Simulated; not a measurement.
## AgO2 (model structure) sheet: optical absorption

Wanted: the polarisability per area and the absorbance of a AgO2 (model structure) sheet. The structure is a model built here, which may or may not match a known phase.

Calculated with an electronic-structure code; DFT, PBE, plane-wave PAW, default files, scalar-relativistic, independent-particle optical response without local fields.

**1. Set-up**

The cell holds 6 atoms: 2 Ag and 4 O. Its edges and angles: a = 2.950 Å, b = 4.536 Å, c = 32.442 Å, α = 90.0°, β = 90.0°, γ = 90.0°. All Cu replaced by Ag in a single layer of CuO2. Vacuum lies along c. The height across the vacuum is the one that the program set for its solve, not the one typed.

**2. Relaxation**

Spectra hang on bond lengths, so the cell is first brought to its minimum.

This step: DFT, PBE, plane-wave PAW, default files, scalar-relativistic, relaxation.

The input, input.yaml:

```yaml
crystal:
  lattice:
    - [2.95043906, 0.0, 0.0]
    - [0.0, 4.53591665, 0.0]
    - [0.0, 0.0, 20.13762492]
  atoms:
    - { symbol: Ag, position: [0.0, 0.0, 0.54472051] }
    - { symbol: Ag, position: [0.5, 0.5, 0.45527949] }
    - { symbol: O, position: [0.0, 0.5, 0.52106129] }
    - { symbol: O, position: [0.0, 0.5, 0.39271334] }
    - { symbol: O, position: [0.5, 0.0, 0.47893871] }
    - { symbol: O, position: [0.5, 0.0, 0.60728666] }
  periodic: [true, true, false]
kpoints:
  mp_grid: { grid: [9, 6, 1] }
scf:
  occupations: { method: fermi_dirac, width: 0.05 }
hamiltonian:
  xc: pbe
  pseudopotentials: { kind: paw }
output:
  forces: true
  stress: true
relax:
  f_tol: 0.02
  max_steps: 50
  cell: {}
```

On the command line:

```bash
$ dft run input.yaml --threads 4 --pin off --max-ram 8192MiB --backend cpu --events-out ev --progress --plain --runs-dir out
```

Numbers of over 12 decimals in the logs are rounded to 6 here.

Output:

```text
Warning: crystal.periodic: the lattice vector that does not repeat stood 0.000° off the slab's normal, 20.138 Å along it as the deck builds it. The run solves the slab on a vector along the normal, 32.442 Å long, with every atom where it was (on the deck's vector they left 15.82 Å outside them, and the widest stretch free of ions among them is 1.26 Å). A fractional position that the run reports is one of the run's ce [...]
crystal.periodic: the lattice vector that does not repeat stood 0.000° off the slab's normal, 20.138 Å along it as the deck builds it. The run solves the slab on a vector along the normal, 32.442 Å long, with every atom where it was (on the deck's vector they left 15.82 Å outside them, and the widest stretch free of ions among them is 1.26 Å). A fractional position that the run reports is one of the run's cell, which [...]
Engine: dft, aarch64-unknown-linux-gnu
Pseudopotentials: kind: paw
Pseudopotential: Ag, paw, valence charge 19, recommended cutoff 420 eV (normal), Ag.paw
Pseudopotential: O, paw, valence charge 6, recommended cutoff 420 eV (normal), O.paw
Functional definition: PBE
  parameter kappa = 0.804
  parameter beta = 0.066725
  exchange = pbe_x(kappa = kappa, mu = beta*pi^2/3)
  correlation = pbe_c(beta = beta)
Crystal: 6 atoms, lattice volume = 434.169 Å³
Basis set: ecut = 420 eV, 8427 PW (Γ), exchange–correlation on 40×64×450 points (8 copies of the dense FFT grid, shifted against one another)
Bands: 38, of which v1, the nominal top of the filled ones, is band 31 counted from 1 (30 counted from 0)
Symmetry: 8 space group operations
Space group: Pmmn (ITA 59), of the structure as read, at distance tolerance 7.6e-5 Å
k-points: 20 of 54
Non-local potential: Ag, projectors of the file, l = 0: 3, l = 1: 2, l = 2: 2, l = 3: 1
Non-local potential: O, projectors of the file, l = 0: 2, l = 1: 2, l = 2: 1
PAW form: soft (Blöchl's): semilocal exchange-correlation on the pseudo side does not see the compensation charge
PAW one-centre angular grid: Ag, 590 points (default); XC on 64 Gauss nodes
PAW one-centre angular grid: O, 110 points (default); XC on 64 Gauss nodes
Initial density: superposition of atomic densities (neutral atoms: chi_scale 0, normalization atom), corrected by the library's trained network
Initial wavefunctions: pseudopotential atomic-orbital guess
Functional: x = pbe(κ = 0.804, μ = 0.219515), c = pbe(β = 0.066725)
SCF iter   1: F=—  HF=-17438.097388 eV  |F-HF|=—  |Δ(HF+E_count)|=         —  Δρ=5.45e-3  dr2=4.54e-2  ethr=1.77e-3  ⟨swp⟩=13.0  Hψ=5111  notcnv=0  defer=1
preconditioner: auto → LDOS  [metal: Δε(μ)=0.037 eV  Ē_g=11.794 eV  σ=0.050 eV  W_gap=0.18  n_scr=50 (ndim 8)  ℏωp=12.1 eV  f_vac=0.814  D(μ)=3.98/eV (n_scr^D=12)  β→1.0]
SCF iter   2: F=—  HF=-17438.084871 eV  |F-HF|=—  |Δ(HF+E_count)|=   1.25e-2  Δρ=1.98e-3  dr2=2.47e-2  ethr=7.32e-5  ⟨swp⟩=5.0  Hψ=2157  notcnv=0  defer=16
SCF iter   3: F=—  HF=-17438.082255 eV  |F-HF|=—  |Δ(HF+E_count)|=   2.62e-3  Δρ=8.42e-4  dr2=3.21e-3  ethr=3.99e-5  ⟨swp⟩=3.0  Hψ=1262  notcnv=0  defer=16
SCF iter   4: F=—  HF=-17438.082618 eV  |F-HF|=—  |Δ(HF+E_count)|=   3.63e-4  Δρ=1.31e-4  dr2=7.20e-5  ethr=5.18e-6  ⟨swp⟩=3.5  Hψ=1642  notcnv=0  defer=16
SCF iter   5: F=—  HF=-17438.082451 eV  |F-HF|=—  |Δ(HF+E_count)|=   1.67e-4  Δρ=6.47e-5  dr2=3.44e-5  ethr=1.16e-7  ⟨swp⟩=2.6  Hψ=1430  notcnv=0  defer=16
SCF iter   6: F=—  HF=-17438.082463 eV  |F-HF|=—  |Δ(HF+E_count)|=   1.17e-5  Δρ=2.64e-5  dr2=3.79e-6  ethr=5.55e-8  ⟨swp⟩=2.2  Hψ=1179  notcnv=0  defer=16
SCF iter   7: F=—  HF=-17438.082466 eV  |F-HF|=—  |Δ(HF+E_count)|=   3.23e-6  Δρ=7.34e-6  dr2=2.40e-7  ethr=6.11e-9  ⟨swp⟩=2.2  Hψ=1202  notcnv=0  defer=16
SCF iter   8: F=-17438.082467 eV  HF=-17438.082467 eV  |F-HF|=2.16e-7  |Δ(HF+E_count)|=   1.08e-6  Δρ=1.66e-6  dr2=1.03e-8  ethr=1.61e-10  ⟨swp⟩=6.8  Hψ=3445  notcnv=0
SCF 1 converged in 8 iterations: F = -17438.082467 eV  dr2 = 1.03e-8
  greatest PAW one-centre occupation: 1.001 electrons in one spin orbital (limit 2), on the Ag atom at site 1 (counted from 0), in its partial waves of l = 0
relax step   1: F+E_penalty+E_count = -17438.08246706 eV  Δ(F+E_penalty+E_count) = +0.000e0 eV  max|allowed force component| = 1.244e0 eV/Å  Δτ_max = 0.0000 Å  P = +7.469 N/m  Ω = 434.169 Å³  fix = [c, alpha, beta]  reactions: c +0.000 N/m  (8 SCF iters, dr2 threshold 1.00e-7 eV, accepted)
Crystal: 6 atoms, lattice volume = 450.822 Å³
Basis set: ecut = 420 eV, 8789 PW (Γ), exchange–correlation on 40×64×450 points (8 copies of the dense FFT grid, shifted against one another)
Initial density: handed on by an earlier stage of this run
Initial wavefunctions: those handed on with the density
iter 1 solved again at ethr=1.53e-3 eV; its pass at ethr=3.10e-3 eV (dr2=9.50e-1 eV) is discarded
SCF iter   1: F=—  HF=-17438.396667 eV  |F-HF|=—  |Δ(HF+E_count)|=         —  Δρ=1.26e-2  dr2=9.48e-1  ethr=1.53e-3  ⟨swp⟩=2.0  Hψ=4542  notcnv=0
preconditioner: auto → LDOS  [metal: Δε(μ)=0.003 eV  Ē_g=11.486 eV  σ=0.050 eV  W_gap=0.01  n_scr=50 (ndim 8)  ℏωp=11.9 eV  f_vac=0.810  D(μ)=6.96/eV (n_scr^D=34)  β→1.0]
SCF iter   2: F=—  HF=-17438.273835 eV  |F-HF|=—  |Δ(HF+E_count)|=   1.23e-1  Δρ=6.35e-3  dr2=8.54e-2  ethr=1.53e-3  ⟨swp⟩=4.5  Hψ=1478  notcnv=0  defer=4
SCF iter   3: F=—  HF=-17438.318475 eV  |F-HF|=—  |Δ(HF+E_count)|=   4.46e-2  Δρ=4.75e-3  dr2=1.88e-1  ethr=1.38e-4  ⟨swp⟩=3.9  Hψ=1917  notcnv=0  defer=16
SCF iter   4: F=—  HF=-17438.306940 eV  |F-HF|=—  |Δ(HF+E_count)|=   1.15e-2  Δρ=1.75e-3  dr2=1.30e-2  ethr=1.38e-4  ⟨swp⟩=2.0  Hψ=855  notcnv=0  defer=16
SCF iter   5: F=—  HF=-17438.312400 eV  |F-HF|=—  |Δ(HF+E_count)|=   5.46e-3  Δρ=7.37e-4  dr2=2.15e-3  ethr=2.10e-5  ⟨swp⟩=2.8  Hψ=1393  notcnv=0  defer=17
SCF iter   6: F=—  HF=-17438.312411 eV  |F-HF|=—  |Δ(HF+E_count)|=   1.05e-5  Δρ=1.82e-4  dr2=1.08e-4  ethr=3.46e-6  ⟨swp⟩=3.4  Hψ=1619  notcnv=0  defer=17
SCF iter   7: F=—  HF=-17438.312350 eV  |F-HF|=—  |Δ(HF+E_count)|=   6.07e-5  Δρ=5.50e-5  dr2=1.08e-5  ethr=1.74e-7  ⟨swp⟩=2.8  Hψ=1534  notcnv=0  defer=16
SCF iter   8: F=—  HF=-17438.312358 eV  |F-HF|=—  |Δ(HF+E_count)|=   8.15e-6  Δρ=2.59e-5  dr2=3.04e-6  ethr=1.74e-8  ⟨swp⟩=2.9  Hψ=1405  notcnv=0  defer=16
SCF iter   9: F=—  HF=-17438.312364 eV  |F-HF|=—  |Δ(HF+E_count)|=   5.77e-6  Δρ=1.13e-5  dr2=8.04e-7  ethr=4.90e-9  ⟨swp⟩=2.4  Hψ=1183  notcnv=0  defer=16
SCF iter  10: F=-17438.312365 eV  HF=-17438.312365 eV  |F-HF|=2.30e-7  |Δ(HF+E_count)|=   1.02e-6  Δρ=2.02e-6  dr2=1.88e-8  ethr=9.68e-10  ⟨swp⟩=5.5  Hψ=2933  notcnv=0
SCF 2 converged in 10 iterations: F = -17438.312365 eV  dr2 = 1.88e-8
[...]
SCF iter   4: F=—  HF=-17438.334121 eV  |F-HF|=—  |Δ(HF+E_count)|=   4.85e-4  Δρ=4.79e-4  dr2=9.75e-4  ethr=8.89e-6  ⟨swp⟩=2.1  Hψ=914  notcnv=0  defer=12
SCF iter   5: F=—  HF=-17438.334512 eV  |F-HF|=—  |Δ(HF+E_count)|=   3.91e-4  Δρ=5.34e-5  dr2=4.07e-6  ethr=1.57e-6  ⟨swp⟩=2.4  Hψ=1294  notcnv=0  defer=12
SCF iter   6: F=—  HF=-17438.334513 eV  |F-HF|=—  |Δ(HF+E_count)|=   1.49e-6  Δρ=1.58e-5  dr2=1.08e-6  ethr=9.68e-10  ⟨swp⟩=7.7  Hψ=4003  notcnv=0
SCF iter   7: F=-17438.334514 eV  HF=-17438.334514 eV  |F-HF|=5.68e-7  |Δ(HF+E_count)|=   4.34e-7  Δρ=4.34e-6  dr2=1.06e-7  ethr=9.68e-10  ⟨swp⟩=5.0  Hψ=2893  notcnv=0
SCF 3 converged in 7 iterations: F = -17438.334514 eV  dr2 = 1.06e-7
relax step   3: F+E_penalty+E_count = -17438.33451445 eV  Δ(F+E_penalty+E_count) = -2.215e-2 eV  max|allowed force component| = 1.115e-1 eV/Å  Δτ_max = 0.0102 Å  P = +0.269 N/m  Ω = 457.470 Å³  energy of the carried Pulay correction = -1.681e-2 eV  fix = [c, alpha, beta]  reactions: c +0.000 N/m  (7 SCF iters, dr2 threshold 6.00e-7 eV, accepted)
[...]
relax step   4: F+E_penalty+E_count = -17438.33748342 eV  Δ(F+E_penalty+E_count) = -2.969e-3 eV  max|allowed force component| = 6.899e-2 eV/Å  Δτ_max = 0.0055 Å  P = +0.313 N/m  Ω = 455.453 Å³  energy of the carried Pulay correction = -1.539e-2 eV  fix = [c, alpha, beta]  reactions: c +0.000 N/m  (6 SCF iters, dr2 threshold 6.00e-7 eV, accepted)
[...]
relax step   5: F+E_penalty+E_count = -17438.33809312 eV  Δ(F+E_penalty+E_count) = -6.097e-4 eV  max|allowed force component| = 8.435e-3 eV/Å  Δτ_max = 0.0124 Å  P = +0.021 N/m  Ω = 456.305 Å³  energy of the carried Pulay correction = -1.599e-2 eV  fix = [c, alpha, beta]  reactions: c +0.000 N/m  (6 SCF iters, dr2 threshold 3.39e-7 eV, accepted)
[...]
relax step   6: F+E_penalty+E_count = -17438.36037148 eV  Δ(F+E_penalty+E_count) = -2.228e-2 eV  max|allowed force component| = 7.760e-3 eV/Å  Δτ_max = 0.0000 Å  P = +0.324 N/m  Ω = 456.305 Å³  fix = [c, alpha, beta]  reactions: c +0.000 N/m  stress off target by 3.82e-1 N/m on what of the cell is left free  SCF on the basis re-selected at this cell (its energy is not comparable with the rows above)  (9 SCF iters)
[...]
relax step   7: F+E_penalty+E_count = -17438.35901830 eV  Δ(F+E_penalty+E_count) = +1.353e-3 eV  max|allowed force component| = 2.147e-2 eV/Å  Δτ_max = 0.0093 Å  P = +0.028 N/m  Ω = 459.491 Å³  energy of the carried Pulay correction = -2.336e-3 eV  fix = [c, alpha, beta]  reactions: c +0.000 N/m  (7 SCF iters, dr2 threshold 1.78e-7 eV, accepted)
[...]
relax step   8: F+E_penalty+E_count = -17438.35881591 eV  Δ(F+E_penalty+E_count) = +2.024e-4 eV  max|allowed force component| = 6.040e-3 eV/Å  Δτ_max = 0.0010 Å  P = -0.003 N/m  Ω = 459.791 Å³  energy of the carried Pulay correction = -2.562e-3 eV  fix = [c, alpha, beta]  reactions: c -0.000 N/m  (6 SCF iters, dr2 threshold 2.88e-8 eV, accepted)
iter 1 solved again at ethr=7.38e-7 eV; its pass at ethr=3.10e-3 eV (dr2=4.58e-4 eV) is discarded
SCF iter   1: F=—  HF=-17438.360572 eV  |F-HF|=—  |Δ(HF+E_count)|=         —  Δρ=4.64e-5  dr2=7.88e-7  ethr=7.38e-7  ⟨swp⟩=4.5  Hψ=7515  notcnv=0
eigensolver tolerance schedule: the retry pair's looser diagonalisation over-reported the residual by 579.57 of it (diagonalisation noise at 0.16 of the residual, at the tolerance the schedule requests for it); recorded, not acted on — ethr = c·dr2/N_el stays at c = 1.0e-1
preconditioner: auto → LDOS  [metal: Δε(μ)=0.023 eV  Ē_g=11.246 eV  σ=0.050 eV  W_gap=0.11  n_scr=50 (ndim 8)  ℏωp=11.7 eV  f_vac=0.810  D(μ)=5.09/eV (n_scr^D=24)  β→1.0]
SCF iter   2: F=—  HF=-17438.361461 eV  |F-HF|=—  |Δ(HF+E_count)|=   8.90e-4  Δρ=1.19e-5  dr2=4.20e-7  ethr=1.27e-9  ⟨swp⟩=4.1  Hψ=2477  notcnv=0  defer=2
SCF iter   3: F=—  HF=-17438.361455 eV  |F-HF|=—  |Δ(HF+E_count)|=   6.34e-6  Δρ=3.25e-6  dr2=2.29e-8  ethr=6.77e-10  ⟨swp⟩=2.5  Hψ=1322  notcnv=0  defer=2
SCF iter   4: F=—  HF=-17438.361461 eV  |F-HF|=—  |Δ(HF+E_count)|=   6.11e-6  Δρ=1.94e-6  dr2=2.02e-8  ethr=3.70e-11  ⟨swp⟩=2.9  Hψ=1548  notcnv=0  defer=2
SCF iter   5: F=—  HF=-17438.361461 eV  |F-HF|=—  |Δ(HF+E_count)|=   4.21e-7  Δρ=9.50e-7  dr2=4.18e-9  ethr=3.27e-11  ⟨swp⟩=2.0  Hψ=1027  notcnv=0  defer=2
SCF iter   6: F=—  HF=-17438.361461 eV  |F-HF|=—  |Δ(HF+E_count)|=   5.83e-8  Δρ=3.49e-7  dr2=6.00e-10  ethr=6.74e-12  ⟨swp⟩=3.0  Hψ=1352  notcnv=0  defer=2
SCF iter   7: F=—  HF=-17438.361461 eV  |F-HF|=—  |Δ(HF+E_count)|=   4.11e-8  Δρ=9.69e-8  dr2=4.19e-11  ethr=1.00e-12  ⟨swp⟩=3.5  Hψ=1586  notcnv=0  defer=2
SCF iter   8: F=-17438.361461 eV  HF=-17438.361461 eV  |F-HF|=8.56e-9  |Δ(HF+E_count)|=   1.84e-9  Δρ=3.72e-8  dr2=8.56e-12  ethr=1.00e-12  ⟨swp⟩=8.6  Hψ=4492  notcnv=0
SCF 9 converged in 8 iterations: F = -17438.361461 eV  dr2 = 8.56e-12
relax step   9: F+E_penalty+E_count = -17438.36146149 eV  Δ(F+E_penalty+E_count) = -2.646e-3 eV  max|allowed force component| = 6.095e-3 eV/Å  Δτ_max = 0.0000 Å  P = +0.011 N/m  Ω = 459.791 Å³  fix = [c, alpha, beta]  reactions: c +0.000 N/m  stress off target by 1.97e-2 N/m on what of the cell is left free  SCF on the basis re-selected at this cell (its energy is not comparable with the rows above)  (8 SCF iters)
basis re-selected at this cell: Δ(F+E_penalty+E_count) = -2.646e-3 eV, ΔP = +0.014 N/m vs the last step (what re-selecting the basis moved, of the pressure what is left beyond the Pulay correction that the steps carried, after the strain that the cell walked since its last selection, with what the two solves' SCF thresholds leave and, on support functions, any second-order correction that the steps lacked; it is no m [...]
SCF converged after 8 iterations
Free energy (F): -17438.361461 eV
Harris-Foulkes:  -17438.361461 eV  (|F-HF|=8.56e-9)
Internal energy: -17438.319704 eV  (E = F + TS)
E sigma→0 (E₀):  -17438.340583 eV
Entropy (-TS):   -0.041758 eV (-6.960 meV/atom)
Fermi energy:    -8.042157 eV
--- Per-component energies (eV) ---
  E_band       = -1808.805584
  E_kinetic    = 1728.775618
  E_local      = -169926.328303  (includes V_loc(G=0)·N_el)
  E_nonlocal   = 349.882668
  E_hartree    = 83910.502852
  E_xc         = -657.959920
  E_vxc        = -837.085587  (∫ρ·V_xc dr)
  E_paw        = -8422.974159  (= ΣΔE_a)
  E_vpaw       = -945.065064  (= ΣTr[D̂ρ^β])
  E_aug_tail   = 0.009956  (compensation charges beyond the density's cutoff)
  E_ewald      = 75579.771585
  E_smearing   = -0.041758  (= −TS)
  E_closure    = 0.000000  (closes the sum)
  Σ components = -17438.361461   (vs F -17438.361461, Δ=0.00e0)
--- Forces (eV/Å), atoms counted from 1 ---
  atom   1  Ag    -0.00000000    -0.00000000     0.00609540
  atom   2  Ag     0.00000000     0.00000000    -0.00609540
  atom   3  O     -0.00000000    -0.00000000     0.00185167
  atom   4  O     -0.00000000    -0.00000000     0.00412349
  atom   5  O      0.00000000     0.00000000    -0.00185167
  atom   6  O      0.00000000     0.00000000    -0.00412349
  max |Σ_I F_I| component: 8.67e-19 eV/Å
--- 2D stress c σ (N/m, compression-positive) ---
        0.002826      -0.000000       0.000000
       -0.000000       0.019747      -0.000000
        0.000000      -0.000000       0.000000
  P = ½ c Tr σ = 0.0113 N/m
--- Relaxed structure (7 steps of the walk, 7 accepted, 2 SCFs on fresh bases) ---
  F+E_penalty+E_count = -17438.36146149 eV   max|allowed force component| = 6.095e-3 eV/Å   (the final SCF, on the basis selected at the relaxed cell)
  cell:  # Å, volume = 459.7914 Å³
    - [3.064904, 0, 0]
    - [0, 4.624198, 0]
    - [0, 0, 32.441994]
  atoms:
    - { symbol: Ag, position: [-8.20441931896894e-19, 0, 0.339467] }
    - { symbol: Ag, position: [0.500000, 0.5, 0.281260] }
    - { symbol: O, position: [-1.285678892203671e-19, 0.5, 0.323647] }
    - { symbol: O, position: [9.270473429356474e-19, 0.5, 0.242249] }
    - { symbol: O, position: [0.500000, 0, 0.297080] }
    - { symbol: O, position: [0.500000, 0, 0.378478] }
```

Elapsed: 39 s, on 4 threads of Arm Neoverse V2, shared host; peak memory 0.9 GiB; 2.4 min of CPU time.

With the open boundary the program solves in a cell lengthened to 32.4 Å along the normal; volumes below are of that cell.

Step by step:

```
step  energy less that of the first step (eV)  largest force component (eV/Å)  volume (Å³)
   1                                   0.0000                          1.2444       434.17
   2                                  -0.2299                          0.3729       450.82
   3                                  -0.2520                          0.1115       457.47
   4                                  -0.2550                          0.0690       455.45
   5                                  -0.2556                          0.0084       456.30
  6*                                  -0.2779                          0.0078       456.30
   7                                  -0.2766                          0.0215       459.49
   8                                  -0.2763                          0.0060       459.79
  9*                                  -0.2790                          0.0061       459.79
```

Relaxation steps marked * repeat the geometry before them on a plane-wave basis chosen anew for their cell, so energy and pressure can jump there.

Forces are held to the 8 operations that the run works with; a distortion that breaks them can't arise in this run.

```
cell as run  before  after  change
      a (Å)   2.950  3.065  +3.9 %
      b (Å)   4.536  4.624  +1.9 %
```

The atoms that moved most (Å, along periodic axes as changes of fractional coordinates times the final cell, across vacuum about the mean position):

```
atom     dx     dy      dz  length
  O6  0.000  0.000   0.049   0.049
  O4  0.000  0.000  -0.049   0.049
 Ag1  0.000  0.000   0.044   0.044
 Ag2  0.000  0.000  -0.044   0.044
  O5  0.000  0.000  -0.007   0.007
  O3  0.000  0.000   0.007   0.007
```

Final coordinates:

```cif
data_structure
_symmetry_space_group_name_H-M 'P 1'
_symmetry_Int_Tables_number 1
_cell_length_a 3.0649
_cell_length_b 4.6242
_cell_length_c 32.4420
_cell_angle_alpha 90.000
_cell_angle_beta 90.000
_cell_angle_gamma 90.000
_cell_volume 459.79
loop_
_atom_site_label
_atom_site_type_symbol
_atom_site_fract_x
_atom_site_fract_y
_atom_site_fract_z
_atom_site_occupancy
Ag1 Ag 0.00000 0.00000 0.33947 1
Ag2 Ag 0.50000 0.50000 0.28126 1
O3 O 0.00000 0.50000 0.32365 1
O4 O 0.00000 0.50000 0.24225 1
O5 O 0.50000 0.00000 0.29708 1
O6 O 0.50000 0.00000 0.37848 1
```

The relaxation ends with a largest force component of 0.0061 eV/Å.

(Part 1 of 2 ends here.)

[Logs are printed without paths, hosts, clocks, repeated set-up lines and the standing remarks that a program may print on its own settings, such as how far it seeks lower states.]

[Hosts, paths, dates, database ids (printed as entryN), source tags and the programs' standing remarks are cut or masked in the printed files.]
